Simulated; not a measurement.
```
The (100) face of bcc V (8-atom slab): surface electronic structure
1.0
     3.02870    0.00000    0.00000
     0.00000    3.02870    0.00000
     0.00000    0.00000   24.60045
V
8
Direct
  0.00000 0.00000 0.69976
  0.50000 0.50000 0.64957
  0.00000 0.00000 0.58977
  0.50000 0.50000 0.53078
  0.00000 0.00000 0.46922
  0.50000 0.50000 0.41023
  0.00000 0.00000 0.35043
  0.50000 0.50000 0.30024
# method: DFT, PBEsol, plane-wave PAW, scalar-relativistic; PAW set soft_1
# program: unnamed code
# settings of one run: cutoff 420 eV, 12×12×1 k-mesh, Fermi-Dirac occupations, smearing width 0.05 eV, collinear spin, photon energies (21.2, 60, 100, 1486.7, 9251.7) eV, gaussian fwhm 0.45 eV, lorentzian fwhm at zero 0.1 eV, sample temperature 300 K, light unpolarised, analyser angle 54.7 deg from the beam (unpolarised) or the polarisation (linear), emission gaussian fwhm 0.5 eV, DOS method Gaussian, spectral half width 0.15 eV, supercell matrix ([1, 0, 0], [0, 1, 0], [0, 0, 1]), primitive lattice ([3.0287, 0.0, 0.0], [0.0, 3.0287, 0.0], [0.0, 0.0, 24.60045]) Å, paw, PAW set soft 1, starting moments 2 2 2 2 2 2 2 2 μB
# cost: 6 runs, 94 s in all on 8 threads of Intel Xeon at 2.70GHz, shared host (the runs of this entry)
# notes: The program’s warnings: moment headroom below auto, seeded moment not kept and xc potential rough in thin density.
# work function: 3.77 eV
# V 3d centre of the filled part above −10 eV, from the plotted curve, middle: -1.34 eV
# V 3d centre of the filled part above −10 eV, from the plotted curve, layer 1: -1.33 eV
# V 3d centre of the filled part above −10 eV, from the plotted curve, layer 3: -1.50 eV
```

[Logs are printed without paths, hosts, clocks, repeated set-up lines and the standing remarks that a program may print on its own settings, such as how far it seeks lower states.]

[Hosts, paths, dates, database ids (printed as entryN), source tags and the programs' standing remarks are cut or masked in the printed files.]

[Maps of the electrostatic potential energy from the program leave out the sawtooth potential of an applied field or a dipole correction, so their vacuum need not be flat; work functions include it.]
